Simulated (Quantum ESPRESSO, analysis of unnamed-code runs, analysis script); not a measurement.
**SnO2 (P4_2/mnm):V_O, transition levels from a 36-atom cell (Quantum ESPRESSO)**

Aim: transition levels and formation energies of V_O in SnO2 (P4_2/mnm), from a cell of 36 host atoms with 1 O taken out.

Calculated with Quantum ESPRESSO 7.5; Quantum ESPRESSO plane-wave DFT, PBEsol, GBRV 1.5 PBEsol potentials.

### 1. The starting structure

The cell holds 35 atoms: 12 Sn and 23 O. Cell: a = 6.749 Å, b = 6.749 Å, c = 9.642 Å, α = 90.0°, β = 90.0°, γ = 90.0°. It derives from SnO2 (space group P4_2/mnm). Nearest the centre at fractional (0.500, 0.694, 0.500): Sn14 at 2.07 Å, Sn16 at 2.07 Å, Sn27 at 2.07 Å, O18 at 2.61 Å, O20 at 2.93 Å, O23 at 2.93 Å, O32 at 2.93 Å, O35 at 2.93 Å.

Structure file:

```xyz
35
Lattice="4.7726 4.7726 0.0000 -4.7726 4.7726 0.0000 0.0000 0.0000 9.6416" Properties=species:S:1:pos:R:3 pbc="T T T"
Sn   -2.3863    2.3863    1.6069
Sn    2.3863    2.3863    1.6069
Sn    0.0000    0.0000    0.0000
Sn    0.0000    4.7726    0.0000
O    -3.8481    3.8481    1.6069
O     0.9244    3.8481    1.6069
O    -0.9244    0.9244    1.6069
O    -0.9244    5.6970    1.6069
O     1.4618    1.4618    0.0000
O     1.4618    6.2344    0.0000
O    -1.4618    3.3107    0.0000
O     3.3107    3.3107    0.0000
Sn   -2.3863    2.3863    4.8208
Sn    2.3863    2.3863    4.8208
Sn    0.0000    0.0000    3.2139
Sn    0.0000    4.7726    3.2139
O    -3.8481    3.8481    4.8208
O     0.9244    3.8481    4.8208
O    -0.9244    0.9244    4.8208
O     1.4618    1.4618    3.2139
O     1.4618    6.2344    3.2139
O    -1.4618    3.3107    3.2139
O     3.3107    3.3107    3.2139
Sn   -2.3863    2.3863    8.0347
Sn    2.3863    2.3863    8.0347
Sn    0.0000    0.0000    6.4278
Sn    0.0000    4.7726    6.4278
O    -3.8481    3.8481    8.0347
O     0.9244    3.8481    8.0347
O    -0.9244    0.9244    8.0347
O    -0.9244    5.6970    8.0347
O     1.4618    1.4618    6.4278
O     1.4618    6.2344    6.4278
O    -1.4618    3.3107    6.4278
O     3.3107    3.3107    6.4278
```

The host's dielectric constants go in as inputs: (4.58, 4.58, 4.84) along x, y and z for the electrons alone, (13.34, 13.34, 10.15) along x, y and z with the ions, from a response run on this crystal (DFPT, PBEsol, ph.x of Quantum ESPRESSO) at that run's own cell.

The cell's shortest repeat is 6.7 Å.

### 2. Quantum ESPRESSO: the charge states

Each charge needs its own total energy at its own relaxed structure. These runs start from structures relaxed at a lower cutoff in the same cell. A uniform background keeps charged cells neutral.

Method: Quantum ESPRESSO plane-wave DFT, PBEsol, GBRV 1.5 PBEsol potentials. One state in full; the table below says how the others differ.

Contents of pw.in:

```
&CONTROL
  calculation = 'relax'
  prefix = 'pwscf'
  outdir = './tmp'
  pseudo_dir = './pseudo'
  tprnfor = .true.
  disk_io = 'low'
  nstep = 70
  forc_conv_thr = 0.00097
  etot_conv_thr = 0.0001
/
&SYSTEM
  ibrav = 0
  nat = 35
  ntyp = 2
  ecutwfc = 40
  ecutrho = 324
  nbnd = 156
  occupations = 'fixed'
  tot_charge = 2
  nosym = .true.
/
&ELECTRONS
  conv_thr = 4d-08
  electron_maxstep = 100
  mixing_beta = 0.5
/
&IONS
  ion_dynamics = 'bfgs'
/
ATOMIC_SPECIES
Sn   118.7100 sn_pbesol_v1.4.uspp.F.UPF
O     15.9990 o_pbesol_v1.2.uspp.F.UPF
CELL_PARAMETERS angstrom
   4.7725549176    4.7725549176    0.0000000000
  -4.7725549176    4.7725549176    0.0000000000
   0.0000000000    0.0000000000    9.6416253861
ATOMIC_POSITIONS crystal
Sn    -0.0008248573    0.5026860615    0.1655417174
Sn     0.4990337817   -0.0099498755    0.1652907484
[... 11 atom lines left out ...]
Sn     0.4993757569    0.0404897119    0.4998235940
[... 1 atom line left out ...]
Sn     0.4994069128    0.4840733402    0.3161979969
[... 1 atom line left out ...]
O      0.5015013837    0.3426861183    0.4998593110
[... 1 atom line left out ...]
O      0.3099363805   -0.0013721698    0.3385728452
O      0.8003612165    0.5094610543    0.3350939162
O      0.1984135790    0.5036783985    0.3349438676
O      0.6879806406   -0.0069766977    0.3387362505
[... 3 atom lines left out ...]
Sn     0.4994659834    0.4848781535    0.6832316546
[... 4 atom lines left out ...]
O      0.3099848826   -0.0012418748    0.6611279876
O      0.8004503601    0.5092451909    0.6645789819
O      0.1982452066    0.5042321086    0.6645249005
O      0.6880593514   -0.0070152533    0.6606670937
K_POINTS crystal
1
0.25 0.25 0.25 1.0
```

Contents of pp_potential.in:

```
&INPUTPP
  prefix = 'pwscf'
  outdir = './tmp'
  filplot = 'potential.dat'
  plot_num = 11
/
&PLOT
  nfile = 1
  filepp(1) = 'potential.dat'
  iflag = 3
  output_format = 6
  fileout = 'potential.cube'
/
```

Run with:

```
OMP_NUM_THREADS=1 mpirun -n 4 pw.x -in pw.in > pw.out
OMP_NUM_THREADS=1 mpirun -n 4 pp.x -in pp_potential.in > pp_potential.out
```

The program printed:

```text
[shortened: banners, details of potentials and solvers, and blank lines are left out]
     one sub-group per band group will be used
     scalapack distributed-memory algorithm (size of sub-group:  2*  2 procs)
     bravais-lattice index     =            0
     lattice parameter (alat)  =      12.7545  a.u.
     unit-cell volume          =    2964.0035 (a.u.)^3
     number of atoms/cell      =           35
     number of atomic types    =            2
     number of electrons       =       304.00
     number of Kohn-Sham states=          156
     kinetic-energy cutoff     =      40.0000  Ry
     charge density cutoff     =     324.0000  Ry
     scf convergence threshold =      4.0E-08
     mixing beta               =       0.5000
     number of iterations used =            8  plain     mixing
     energy convergence thresh.=      1.0E-04
     force convergence thresh. =      9.7E-04
     Exchange-correlation= SLA  PW   PSX  PSC
                           (   1   4  10   8   0   0   0)
     nstep                     =           70
     crystal axes: (cart. coord. in units of alat)
               a(1) = (   0.707107   0.707107   0.000000 )
               a(2) = (  -0.707107   0.707107   0.000000 )
               a(3) = (   0.000000   0.000000   1.428513 )
     PseudoPot. # 1 for Sn read from file:
     sn_pbesol_v1.4.uspp.F.UPF
     Pseudo is Ultrasoft + core correction, Zval = 14.0
[...]
PseudoPot. # 2 for O  read from file:
     o_pbesol_v1.2.uspp.F.UPF
     Pseudo is Ultrasoft + core correction, Zval =  6.0
[...]
atomic species   valence    mass     pseudopotential
     Sn               14.00   118.71000     Sn( 1.00)
[...]
k = 0.0000 0.3536 0.1750 ( 12665 PWs)   bands (ev):
   -12.5811 -12.2634 -12.1875 -12.1021 -12.0823 -12.0258 -11.7859 -11.7260
[...]
highest occupied, lowest unoccupied level (ev):     8.6518   10.7208
!    total energy              =   -2650.55204649 Ry
     estimated scf accuracy    <          6.3E-09 Ry
[...]
convergence has been achieved in  13 iterations
     Forces acting on atoms (cartesian axes, Ry/au):
     atom    1 type  1   force =     0.00016412    0.00017708   -0.00087338
[...]
Total force =     0.007372     Total SCF correction =     0.000310
[...]
number of scf cycles    =   1
     number of bfgs steps    =   0
     energy             new  =   -2650.5520464910 Ry
     new trust radius        =       0.0027220743 bohr
[...]
ATOMIC_POSITIONS (crystal)
Sn              -0.0008059414        0.5026867796        0.1654937821
[...]
Self-consistent Calculation
[...]
k = 0.0000 0.3536 0.1750 ( 12665 PWs)   bands (ev):
   -12.5778 -12.2636 -12.1861 -12.1017 -12.0791 -12.0234 -11.7860 -11.7240
[...]
highest occupied, lowest unoccupied level (ev):     8.6481   10.7299
!    total energy              =   -2650.55212150 Ry
[...]
convergence has been achieved in   7 iterations
     Forces acting on atoms (cartesian axes, Ry/au):
     atom    1 type  1   force =    -0.00000896    0.00008724    0.00040019
[...]
Total force =     0.003804     Total SCF correction =     0.000051
[...]
bfgs converged in   3 scf cycles and   2 bfgs steps
[...]
End of BFGS Geometry Optimization
     Final energy             =   -2650.5521215042 Ry
[...]
ATOMIC_POSITIONS (crystal)
Sn              -0.0007840912        0.5026907246        0.1654915667
[...]
JOB DONE.
```

Elapsed: 1.8 min, on 4 MPI ranks of Arm Neoverse V1, shared host; peak memory 1.4 GiB.

The runs, on 4 MPI ranks of Arm Neoverse V1, shared host:

| charge | moment held (μB) | k-points | occupations | outcome | force calls | largest force component (eV/Å) | time |
| --- | --- | --- | --- | --- | --- | --- | --- |
| +2 | no spin | one point at (¼, ¼, ¼) | fixed | converged | 3 | 0.024 | 1.8 min |
| 0 | no spin | one point at (¼, ¼, ¼) | fixed | converged | 3 | 0.025 | 1.8 min |
| +1 | 1 | one point at (¼, ¼, ¼) | fixed | converged | 3 | 0.019 | 3.5 min |

### 3. Corrections and levels

A charged cell interacts with its periodic copies and the background. The energy of a point charge, screened by the host's static dielectric constant, removes the leading part. The potential at far atoms (Gaussian weight of 0.7 Å), less the host's and less the model's, gives a shift, which enters times the charge.

The host is the defect-free supercell at the same k-points; band edges come from the unit cell, dense mesh. Chemical potentials: O (O2 molecule) and Sn (alpha-Sn (diamond)), in the same program.

Quantum ESPRESSO, by state, in eV:

```csv
charge,moment (μB),"energy over the host, electrons at the valence top",point-charge term,shift at far sites,its spread,correction
+2,0,438.073,0.801,-0.214,0.306,0.373
0,0,440.569,0.000,-0.135,0.045,0.000
+1,1,439.444,0.200,-0.178,0.146,0.023
```

Potentials at atomic sites for charge +2, some of the atoms:

| atom | distance from the model charge, at the starting site (Å) | potential less the host's (eV) | point-charge model (eV) |
| --- | --- | --- | --- |
| Sn27 | 2.262 | -0.692 | -0.214 |
| Sn14 | 2.340 | -0.609 | -0.371 |
| O35 | 2.844 | -0.190 | -0.101 |
| O33 | 2.859 | -0.104 | -0.094 |
| O32 | 2.880 | -0.196 | -0.094 |
| O20 | 2.881 | -0.198 | -0.094 |
| O31 | 3.220 | -0.706 | 0.152 |
| O17 | 3.438 | -0.034 | -0.187 |
| Sn25 | 3.795 | -0.075 | 0.196 |
| O29 | 4.235 | -0.805 | 0.217 |
| Sn26 | 4.259 | 0.085 | 0.034 |
| O28 | 4.703 | 0.094 | 0.219 |
| O19 | 4.745 | -0.028 | -0.036 |
| Sn1 | 4.839 | 0.095 | 0.229 |
| O12 | 5.374 | 0.064 | 0.314 |
| O10 | 5.395 | 0.037 | 0.315 |
| O30 | 5.714 | 0.209 | 0.247 |
| Sn3 | 6.237 | 0.245 | 0.326 |

Levels between the charges obtained, the lowest state of each, in eV from the valence top:

```csv
level,corrected,uncorrected
(+2/+1),1.020,1.371
(+1/0),1.103,1.126
```

Limit set by the element alone; other compounds of these elements are not counted. Chemical potentials from the elements' reference states: O 0.00 eV, Sn -5.26 eV. Formation energies (O-rich), with the Fermi level at the valence top and at the conduction bottom (gap 0.90 eV):

| charge | at valence top (eV) | at conduction bottom (eV) | correction included (eV) |
| --- | --- | --- | --- |
| +2 | 2.00 | 3.81 | 0.37 |
| +1 | 3.02 | 3.92 | 0.02 |
| 0 | 4.12 | 4.12 | 0.00 |

Fermi level (eV), lowest formation energy (eV) and a bar from the least value:
```
     0.00       2.00 
     0.08       2.16 ###
     0.16       2.33 #####
     0.25       2.49 ########
     0.33       2.65 ###########
     0.41       2.82 ##############
     0.49       2.98 ################
     0.58       3.15 ###################
     0.66       3.31 ######################
     0.74       3.48 #########################
     0.82       3.64 ###########################
     0.90       3.81 ##############################
```

Limit set by the element alone; other compounds of these elements are not counted. Chemical potentials from the elements' reference states: Sn 0.00 eV, O -2.63 eV. Formation energy by charge state (Sn-rich; gap 0.90 eV):

```
charge  at valence top (eV)  at conduction bottom (eV)  correction included (eV)
    +2                -0.64                       1.17                      0.37
    +1                 0.38                       1.29                      0.02
     0                 1.49                       1.49                      0.00
```

```
Fermi level (eV)  lowest formation energy (eV)
            0.00                         -0.64
            0.08                         -0.47
            0.16                         -0.31
            0.25                         -0.14
            0.33                          0.02
            0.41                          0.19
            0.49                          0.35
            0.58                          0.52
            0.66                          0.68
            0.74                          0.85
            0.82                          1.01
            0.90                          1.17
```

### 4. What came out

```yaml
gap_of_the_host: 0.90 eV
formation_energy_at_charge_plus_2_fermi_level_at_the_valence_top_the_exchanged_atoms_from_their_elements: 2.00 eV
```

In words: With Quantum ESPRESSO, V_O has no stable level inside the gap between charges 0 and +2 (the lowest state changes at (+2/+1) 1.02 and (+1/0) 1.10 eV), in a gap of 0.90 eV. The largest correction, 0.373 eV at charge +2, is 0.801 eV from the point charge and -0.428 eV from the shift. Of the steps between neighbouring charges, (+2/+1) (1.02 eV) and (+1/0) (1.10 eV) lie outside the gap. Where such a step puts a carrier into a host band, it costs more at these k-points than at the band edge (no band-filling term is applied), and its value means little; where the carrier stays bound, the too small gap or a large relaxation puts the step outside. At charge 0 the highest filled level, taken at these k-points, reaches the height of the host's conduction bottom or passes it, so a bound state there is at best a resonance with the band. The potential shift scatters over the far sites; times the charge that is up to 0.61 eV, a measure of how far the corrections hold. Under Sn-rich conditions the lowest formation energy of the charges run is negative for Fermi levels from 0.00 to 0.32 eV. The elemental reference is the O2 molecule, taken at 0 K, with no correction of the binding and no zero-point energy. What this leaves open: one k-point off the zone centre stands for the whole zone; periodic copies of the defect are only 6.7 Å apart; the host was not tested for a distortion of lower energy; PBEsol makes the gap too small and tends to spread out bound carriers; spin–orbit coupling, which can matter with heavy atoms, is left out.

[Logs are printed without paths, hosts, clocks, repeated set-up lines and the standing remarks that a program may print on its own settings, such as how far it seeks lower states.]

[Hosts, paths, dates, database ids (printed as entryN), source tags and the programs' standing remarks are cut or masked in the printed files.]

[Where a table of states has a column of steps, it counts the stored structures, which are thinned; the runs took as many ionic steps or more.]

[For some hosts the program warned that the k-mesh of the response run may be too coarse for force constants and the static dielectric constant; such warnings are not shown here.]
